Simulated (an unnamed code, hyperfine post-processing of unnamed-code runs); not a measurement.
# From spin density to shift: 31P in LiMnPO4

A spin-polarised calculation (DFT, PBEsol+U, plane-wave PAW, default files (PAW set soft_2), collinear spin, scalar-relativistic; the unnamed code) with all Mn moments parallel (S = 2.5 each) puts a spin density ρ↑ − ρ↓ of 0.2736 e/Å³, counted along the moments, at one P nucleus (4 Mn through links of 105 to 110° (2) and 122° (2)). Take g = 2, spin-only moments and Θ = 0 K (a pure Curie law); γ/2π of 31P is 17.2515 MHz/T.

**Task.** Find the contact field, the hyperfine constant and the contact shift at 298 K and 400 K, supposing that the crystal is a paramagnet with these local moments at both.

1. A spin density ρ_s carries a moment density μB ρ_s, and the contact field is B_c = (2μ₀/3) μB ρ_s. For 1 e/Å³ that is 7.769 T, so B_c = 2.126 T.

2. With H = A S·I summed over the ions, A = γB_c/(2πS) = 17.2515 × 2.126 / 2.5 = 14.7 MHz.

3. In a field B0 the paramagnet reaches only a fraction of saturation, M/M_sat = g μB (S + 1) B0 / [3 k_B (T − Θ)]. At 298 K this is 5.2595e-03 per tesla, or 4.94 % at 9.4 T.

4. The shift is that fraction of B_c over B0, so B0 drops out: δ = 2.126 × 5.2595e-03 × 10⁶ = 11200 ppm at 298 K.

5. At 400 K it scales by (298 − Θ)/(400 − Θ) = 0.745, to 8330 ppm.

6. The sign says that the spin at the nucleus is parallel to the Mn moments, as where half-filled orbitals delocalise onto the site. Over this level and the 2 others of the session's ladder with the same moment and an open gap (any hybrids aside), the field runs from 2.04 to 2.20 T. Spin flips in this cell gave a rough Θ of -50 K, not relied on, which would scale the first shift by 0.86. Orbital and pseudocontact parts are not included.

Run time: 35 s on 4 threads of Intel Xeon 6975P-C (Granite Rapids), shared host (unnamed code, SCF and fields at the nuclei, PBEsol+U, spin-polarised, LiMnPO4, 28 atoms, k-mesh 4×3×5, cutoff 420 eV).

[Hosts, paths, dates, database ids (printed as entryN), source tags and the programs' standing remarks are cut or masked in the printed files.]
